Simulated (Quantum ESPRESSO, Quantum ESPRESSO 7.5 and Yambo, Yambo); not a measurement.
# Quasiparticle gap of CsI (Pm-3m) in Yambo

Wanted: ground state, empty states, screening and self-energy for CsI (Pm-3m).

Main program and level: Quantum ESPRESSO 7.5 and Yambo 5.3.0; PBE and many-body steps on it, plane waves.

**1. The starting structure**

Symmetry: Pm-3m, No. 221, cubic system. The conventional cell has a = 4.567 Å, b = 4.567 Å, c = 4.567 Å, α = 90.00°, β = 90.00°, γ = 90.00°. Nearest to Cs lie 8 I at 3.95 Å. Nearest to I lie 8 Cs at 3.95 Å. Farther neighbours and most contacts between anions are not listed.

The cell and positions come from the Crystallography Open Database and are kept as given unless a step says otherwise. Spin-orbit coupling is left out unless a step names it.

**2. Ground state**

This step: Quantum ESPRESSO 7.5; DFT, PBE, plane waves, norm-conserving pseudopotentials.

The ground-state density comes first.

Input file pw.in:

```
&control
  calculation = 'scf'
  prefix = 'x'
  outdir = 'o'
  pseudo_dir = 'pseudo'
/
&system
  ibrav = 0
  nat = 2
  ntyp = 2
  ecutwfc = 76.0
  nbnd = 22
  force_symmorphic = .true.
/
&electrons
  conv_thr = 1e-10
  electron_maxstep = 80
  mixing_beta = 0.5
/
ATOMIC_SPECIES
  Cs 132.91 Cs.upf
  I 126.9 I.upf
CELL_PARAMETERS angstrom
  4.5667000000 0.0000000000 0.0000000000
  0.0000000000 4.5667000000 0.0000000000
  0.0000000000 0.0000000000 4.5667000000
ATOMIC_POSITIONS crystal
  Cs 0.0000000000 0.0000000000 0.0000000000
  I 0.5000000000 0.5000000000 0.5000000000
K_POINTS automatic
  4 4 4 0 0 0
```

On the command line:

```sh
$ OMP_NUM_THREADS=1 mpirun -n 4 pw.x -nk 4 -in pw.in > pw.out
```

The log of the run:

```text
Program PWSCF v.7.5 starts

     This program is part of the open-source Quantum ESPRESSO suite
     for quantum simulation of materials; please cite
         "P. Giannozzi et al., J. Phys.:Condens. Matter 21 395502 (2009);
         "P. Giannozzi et al., J. Phys.:Condens. Matter 29 465901 (2017);
         "P. Giannozzi et al., J. Chem. Phys. 152 154105 (2020);
     in publications or presentations arising from this work. More details at
     Message from routine setup:
     using ibrav=0 with symmetry is DISCOURAGED, use correct ibrav instead

     G-vector sticks info

     bravais-lattice index     =            0
     lattice parameter (alat)  =       8.6298  a.u.
     unit-cell volume          =     642.6937 (a.u.)^3
     number of atoms/cell      =            2
     number of atomic types    =            2
     number of electrons       =        34.00
     number of Kohn-Sham states=           22
     kinetic-energy cutoff     =      76.0000  Ry
     charge density cutoff     =     304.0000  Ry
     scf convergence threshold =      1.0E-10
     mixing beta               =       0.5000
     number of iterations used =            8  plain     mixing
     Exchange-correlation= PBE
                           (   1   4   3   4   0   0   0)

     celldm(1)=   8.629812  celldm(2)=   0.000000  celldm(3)=   0.000000
     celldm(4)=   0.000000  celldm(5)=   0.000000  celldm(6)=   0.000000

     crystal axes: (cart. coord. in units of alat)
               a(1) = (   1.000000   0.000000   0.000000 )
               a(2) = (   0.000000   1.000000   0.000000 )
               a(3) = (   0.000000   0.000000   1.000000 )

     reciprocal axes: (cart. coord. in units 2 pi/alat)
               b(1) = (  1.000000  0.000000  0.000000 )
               b(2) = (  0.000000  1.000000  0.000000 )
               b(3) = (  0.000000  0.000000  1.000000 )
     Pseudo is Norm-conserving + core correction, Zval =  9.0
     Generated using ONCVPSP code by D. R. Hamann
     Using radial grid of 2414 points,  8 beta functions with:
     Pseudo is Norm-conserving + core correction, Zval = 25.0
     Generated using ONCVPSP code by D. R. Hamann
     Using radial grid of 1188 points,  8 beta functions with:
     Cs                9.00   132.91000     Cs( 1.00)
     I                25.00   126.90000     I ( 1.00)

     48 Sym. Ops., with inversion, found

   Cartesian axes

     site n.     atom                  positions (alat units)
         1        Cs     tau(   1) = (   0.0000000   0.0000000   0.0000000  )
         2        I      tau(   2) = (   0.5000000   0.5000000   0.5000000  )

     number of k points=    10
                       cart. coord. in units 2pi/alat
        k(    1) = (   0.0000000   0.0000000   0.0000000), wk =   0.0312500
        k(    2) = (   0.0000000   0.0000000   0.2500000), wk =   0.1875000
        k(    3) = (   0.0000000   0.0000000  -0.5000000), wk =   0.0937500
        k(    4) = (   0.0000000   0.2500000   0.2500000), wk =   0.3750000
        k(    5) = (   0.0000000   0.2500000  -0.5000000), wk =   0.3750000
        k(    6) = (   0.0000000  -0.5000000  -0.5000000), wk =   0.0937500
        k(    7) = (   0.2500000   0.2500000   0.2500000), wk =   0.2500000
        k(    8) = (   0.2500000   0.2500000  -0.5000000), wk =   0.3750000
        k(    9) = (   0.2500000  -0.5000000  -0.5000000), wk =   0.1875000
        k(   10) = (  -0.5000000  -0.5000000  -0.5000000), wk =   0.0312500

     Dense  grid:    57555 G-vectors     FFT dimensions: (  48,  48,  48)

     Initial potential from superposition of free atoms

     starting charge      33.9618, renormalised to      34.0000
     Starting wfcs are   18 randomized atomic wfcs +    4 random wfcs

     per-process dynamical memory:    42.0 Mb

     Self-consistent Calculation

     iteration #  1     ecut=    76.00 Ry     beta= 0.50

     Threshold (ethr) on eigenvalues was too large:
     Diagonalizing with lowered threshold

     total energy              =    -672.30520551 Ry
     estimated scf accuracy    <       0.02693173 Ry

     iteration #  2     ecut=    76.00 Ry     beta= 0.50

     total energy              =    -672.30858329 Ry
     estimated scf accuracy    <       0.00233740 Ry

     iteration #  3     ecut=    76.00 Ry     beta= 0.50

     total energy              =    -672.30906874 Ry
     estimated scf accuracy    <       0.00026370 Ry

     iteration #  4     ecut=    76.00 Ry     beta= 0.50

     total energy              =    -672.30913023 Ry
     estimated scf accuracy    <       0.00002995 Ry

     iteration #  5     ecut=    76.00 Ry     beta= 0.50

     total energy              =    -672.30913726 Ry
     estimated scf accuracy    <       0.00000044 Ry

     iteration #  6     ecut=    76.00 Ry     beta= 0.50

     total energy              =    -672.30913785 Ry
     estimated scf accuracy    <       0.00000007 Ry

     iteration #  7     ecut=    76.00 Ry     beta= 0.50

     total energy              =    -672.30913788 Ry
     estimated scf accuracy    <       0.00000003 Ry

     iteration #  8     ecut=    76.00 Ry     beta= 0.50

     End of self-consistent calculation

          k = 0.0000 0.0000 0.0000 (  7123 PWs)   bands (ev):

  -169.0729-115.9300-115.9300-115.9300 -38.3161 -38.3161 -38.3161 -38.3024
   -38.3024 -15.8789  -6.1663  -2.5761  -2.5761  -2.5761   4.4149   4.4149
     4.4149   8.3877   8.7083   8.7083  12.2976  12.2976

          k = 0.0000 0.0000 0.2500 (  7156 PWs)   bands (ev):

  -169.0729-115.9301-115.9300-115.9300 -38.3222 -38.3222 -38.3143 -38.3130
   -38.3060 -15.8666  -6.1714  -2.6524  -2.5446  -2.5446   3.5700   4.3416
     4.3416   9.0700   9.5056   9.9535  12.1772  12.1774

          k = 0.0000 0.0000-0.5000 (  7224 PWs)   bands (ev):

  -169.0730-115.9302-115.9302-115.9302 -38.3354 -38.3354 -38.3276 -38.3273
   -38.3177 -15.8543  -6.1799  -2.7128  -2.5125  -2.5125   2.9526   4.2650
     4.2650   9.7200  11.0037  11.2403  11.2602  12.4220

          k = 0.0000 0.2500 0.2500 (  7179 PWs)   bands (ev):

     [... further k-points ...]

     highest occupied, lowest unoccupied level (ev):     4.5004    8.3877

!    total energy              =    -672.30913788 Ry
     estimated scf accuracy    <          6.7E-11 Ry

     The total energy is the sum of the following terms:
     one-electron contribution =    -575.77653840 Ry
     hartree contribution      =     270.56019545 Ry
     xc contribution           =     -93.15830752 Ry
     ewald contribution        =    -273.93448741 Ry

     convergence has been achieved in   8 iterations

     XML data file, charge density, pseudopotentials, collected wavefunctions

=------------------------------------------------------------------------------=
   JOB DONE.
=------------------------------------------------------------------------------=
```

The job ended after 7.7 s (4 MPI ranks of Arm Neoverse V1, shared host; peak memory 0.33 GiB; 30 s of CPU time).

This step gave:

- total energy: -9147.2318 eV
- gap: 3.887 eV
- k of the valence top: 0, -0.5, -0.5
- k of the conduction bottom: 0, 0, 0
- least direct gap: 3.973 eV

The gap is indirect, with the least direct gap 0.09 eV higher.

**3. Bands along the symmetry lines**

Levels along a band path, at the cheap level, show where the edges lie and whether the meshes to come will hold them.

Input file pw.in:

```
&control
  calculation = 'bands'
  prefix = 'x'
  outdir = 'o'
  pseudo_dir = 'pseudo'
/
&system
  ibrav = 0
  nat = 2
  ntyp = 2
  ecutwfc = 76.0
  nbnd = 23
  force_symmorphic = .true.
/
&electrons
  conv_thr = 1e-9
  electron_maxstep = 80
  diago_full_acc = .true.
  diago_thr_init = 5e-6
/
ATOMIC_SPECIES
  Cs 132.91 Cs.upf
  I 126.9 I.upf
CELL_PARAMETERS angstrom
  4.5667000000 0.0000000000 0.0000000000
  0.0000000000 4.5667000000 0.0000000000
  0.0000000000 0.0000000000 4.5667000000
ATOMIC_POSITIONS crystal
  Cs 0.0000000000 0.0000000000 0.0000000000
  I 0.5000000000 0.5000000000 0.5000000000
K_POINTS crystal
  50
  0.00000000 0.00000000 0.00000000 1
  0.00000000 0.06250000 0.00000000 1
  0.00000000 0.12500000 0.00000000 1
  0.00000000 0.18750000 0.00000000 1
  0.00000000 0.25000000 0.00000000 1
  0.00000000 0.31250000 0.00000000 1
  0.00000000 0.37500000 0.00000000 1
  0.00000000 0.43750000 0.00000000 1
  0.00000000 0.50000000 0.00000000 1
  0.06250000 0.50000000 0.00000000 1
  0.12500000 0.50000000 0.00000000 1
  0.18750000 0.50000000 0.00000000 1
  0.25000000 0.50000000 0.00000000 1
  0.31250000 0.50000000 0.00000000 1
  0.37500000 0.50000000 0.00000000 1
  0.43750000 0.50000000 0.00000000 1
  0.50000000 0.50000000 0.00000000 1
  0.43750000 0.43750000 0.00000000 1
  0.37500000 0.37500000 0.00000000 1
  0.31250000 0.31250000 0.00000000 1
  0.25000000 0.25000000 0.00000000 1
  0.18750000 0.18750000 0.00000000 1
  0.12500000 0.12500000 0.00000000 1
  0.06250000 0.06250000 0.00000000 1
  0.00000000 0.00000000 0.00000000 1
  0.06250000 0.06250000 0.06250000 1
  0.12500000 0.12500000 0.12500000 1
  0.18750000 0.18750000 0.18750000 1
  0.25000000 0.25000000 0.25000000 1
  0.31250000 0.31250000 0.31250000 1
  0.37500000 0.37500000 0.37500000 1
  0.43750000 0.43750000 0.43750000 1
  0.50000000 0.50000000 0.50000000 1
  0.43750000 0.50000000 0.43750000 1
  0.37500000 0.50000000 0.37500000 1
  0.31250000 0.50000000 0.31250000 1
  0.25000000 0.50000000 0.25000000 1
  0.18750000 0.50000000 0.18750000 1
  0.12500000 0.50000000 0.12500000 1
  0.06250000 0.50000000 0.06250000 1
  0.00000000 0.50000000 0.00000000 1
  0.50000000 0.50000000 0.50000000 1
  0.50000000 0.50000000 0.43750000 1
  0.50000000 0.50000000 0.37500000 1
  0.50000000 0.50000000 0.31250000 1
  0.50000000 0.50000000 0.25000000 1
  0.50000000 0.50000000 0.18750000 1
  0.50000000 0.50000000 0.12500000 1
  0.50000000 0.50000000 0.06250000 1
  0.50000000 0.50000000 0.00000000 1
```

The log of the run:

```text
[banner, memory and clock lines left out]
Program PWSCF v.7.5 starts

     Atomic positions and unit cell read from directory:
     o/x.save/

     Message from routine setup:
     using ibrav=0 with symmetry is DISCOURAGED, use correct ibrav instead

     G-vector sticks info

     bravais-lattice index     =            0
     lattice parameter (alat)  =       8.6298  a.u.
     unit-cell volume          =     642.6937 (a.u.)^3
     number of atoms/cell      =            2
     number of atomic types    =            2
     number of electrons       =        34.00
     number of Kohn-Sham states=           23
     kinetic-energy cutoff     =      76.0000  Ry
     charge density cutoff     =     304.0000  Ry
     Exchange-correlation= PBE
                           (   1   4   3   4   0   0   0)

     celldm(1)=   8.629812  celldm(2)=   0.000000  celldm(3)=   0.000000
     celldm(4)=   0.000000  celldm(5)=   0.000000  celldm(6)=   0.000000

     crystal axes: (cart. coord. in units of alat)
               a(1) = (   1.000000   0.000000   0.000000 )
               a(2) = (   0.000000   1.000000   0.000000 )
               a(3) = (   0.000000   0.000000   1.000000 )

     reciprocal axes: (cart. coord. in units 2 pi/alat)
               b(1) = (  1.000000  0.000000  0.000000 )
               b(2) = (  0.000000  1.000000  0.000000 )
               b(3) = (  0.000000  0.000000  1.000000 )
     Pseudo is Norm-conserving + core correction, Zval =  9.0
     Generated using ONCVPSP code by D. R. Hamann
     Using radial grid of 2414 points,  8 beta functions with:
     Pseudo is Norm-conserving + core correction, Zval = 25.0
     Generated using ONCVPSP code by D. R. Hamann
     Using radial grid of 1188 points,  8 beta functions with:
     Cs                9.00   132.91000     Cs( 1.00)
     I                25.00   126.90000     I ( 1.00)

     48 Sym. Ops., with inversion, found

   Cartesian axes

     site n.     atom                  positions (alat units)
         1        Cs     tau(   1) = (   0.0000000   0.0000000   0.0000000  )
         2        I      tau(   2) = (   0.5000000   0.5000000   0.5000000  )

     number of k points=    50
                       cart. coord. in units 2pi/alat
        k(    1) = (   0.0000000   0.0000000   0.0000000), wk =   0.0400000
        k(    2) = (   0.0000000   0.0625000   0.0000000), wk =   0.0400000
        k(    3) = (   0.0000000   0.1250000   0.0000000), wk =   0.0400000
[...]
[... 38 further rows ...]
        k(   49) = (   0.5000000   0.5000000   0.0625000), wk =   0.0400000
        k(   50) = (   0.5000000   0.5000000   0.0000000), wk =   0.0400000

     Dense  grid:    57555 G-vectors     FFT dimensions: (  48,  48,  48)

     The potential is recalculated from file :
     o/x.save/charge-density

     Starting wfcs are   18 randomized atomic wfcs +    5 random wfcs

     Band Structure Calculation

     End of band structure calculation

          k = 0.0000 0.0000 0.0000 (  7123 PWs)   bands (ev):

  -169.0728-115.9300-115.9300-115.9300 -38.3161 -38.3161 -38.3161 -38.3024
   -38.3024 -15.8789  -6.1663  -2.5761  -2.5761  -2.5761   4.4149   4.4149
     4.4149   8.3877   8.7083   8.7084  12.2976  12.2976  12.2976

          k = 0.0000 0.0625 0.0000 (  7132 PWs)   bands (ev):

  -169.0728-115.9300-115.9300-115.9300 -38.3187 -38.3187 -38.3171 -38.3030
   -38.3029 -15.8780  -6.1666  -2.5825  -2.5737  -2.5737   4.3355   4.4094
     4.4094   8.4840   8.7317   8.7951  12.2786  12.2786  12.3152

          k = 0.0000 0.1250 0.0000 (  7140 PWs)   bands (ev):

  -169.0728-115.9300-115.9300-115.9300 -38.3175 -38.3175 -38.3158 -38.3107
   -38.3033 -15.8753  -6.1675  -2.6001  -2.5669  -2.5669   4.1274   4.3938
     4.3938   8.7352   8.8013   9.0558  12.2341  12.2341  12.3669

[...]
k = 0.5000 0.5000 0.0625 (  7204 PWs)   bands (ev):

  -169.0729-115.9301-115.9301-115.9301 -38.3345 -38.3286 -38.3286 -38.3177
   -38.3146 -15.8312  -5.9946  -2.9351  -2.9351  -2.4876   3.6306   3.6306
     4.4331   8.8443   9.5608  10.6506  10.6506  14.0833  14.0839

          k = 0.5000 0.5000 0.0000 (  7184 PWs)   bands (ev):

  -169.0729-115.9301-115.9301-115.9300 -38.3299 -38.3253 -38.3253 -38.3137
   -38.3085 -15.8320  -5.9983  -2.9392  -2.9392  -2.4732   3.6481   3.6481
     4.5003   8.7699   9.4446  10.6309  10.6309  14.0853  14.1163

     XML data file, pseudopotentials, collected wavefunctions
```

Run time: 10 s. Hardware: 4 MPI ranks; peak memory 0.3 GiB.

This step gave:

```yaml
gap: 3.887 eV
k_of_the_valence_top: 0.5, 0.5, 0
k_of_the_conduction_bottom: 0, 0, 0
least_direct_gap: 3.973 eV
```

The gap is 3.887 eV, as in the run before at this level.

The electronic bands at the labelled points (eV, zero at the top of the highest filled band):

```tsv
point	band 14	band 15	band 16	band 17	band 18	band 19	band 20	band 21
Γ	-7.08	-0.09	-0.09	-0.09	3.89	4.21	4.21	7.80
halfway	-7.04	-0.93	-0.16	-0.16	4.57	5.01	5.45	7.68
X	-7.01	-1.55	-0.24	-0.24	5.22	6.50	6.74	6.76
halfway	-6.99	-1.21	-0.58	-0.12	4.97	5.54	6.79	6.85
M	-6.97	-0.85	-0.85	0.00	4.27	4.94	6.13	6.13
halfway	-7.02	-0.94	-0.55	-0.14	5.03	5.25	6.09	6.77
Γ	-7.08	-0.09	-0.09	-0.09	3.89	4.21	4.21	7.80
halfway	-7.14	-0.72	-0.69	-0.69	5.99	5.99	6.21	6.30
R	-7.33	-1.29	-1.29	-1.29	7.20	7.20	7.20	7.87
halfway	-7.17	-1.13	-0.83	-0.48	5.52	5.85	5.98	7.36
X	-7.01	-1.55	-0.24	-0.24	5.22	6.50	6.74	6.76
jump to R	-7.33	-1.29	-1.29	-1.29	7.20	7.20	7.20	7.87
halfway	-7.16	-1.08	-1.08	-0.74	5.38	6.39	6.45	6.45
M	-6.97	-0.85	-0.85	0.00	4.27	4.94	6.13	6.13
```

(Continued in part 2 of 3.)

[Paths, hosts, dates, memory and timing lines, banners, echoed tables and standing remarks are left out of the program output.]

[Logs are printed without paths, hosts, clocks, repeated set-up lines and the standing remarks that a program may print on its own settings, such as how far it seeks lower states.]

[Runs of the session that timed out or met a known fault of the program may be left out.]

[Hosts, paths, dates, database ids (printed as entryN), source tags and the programs' standing remarks are cut or masked in the printed files.]
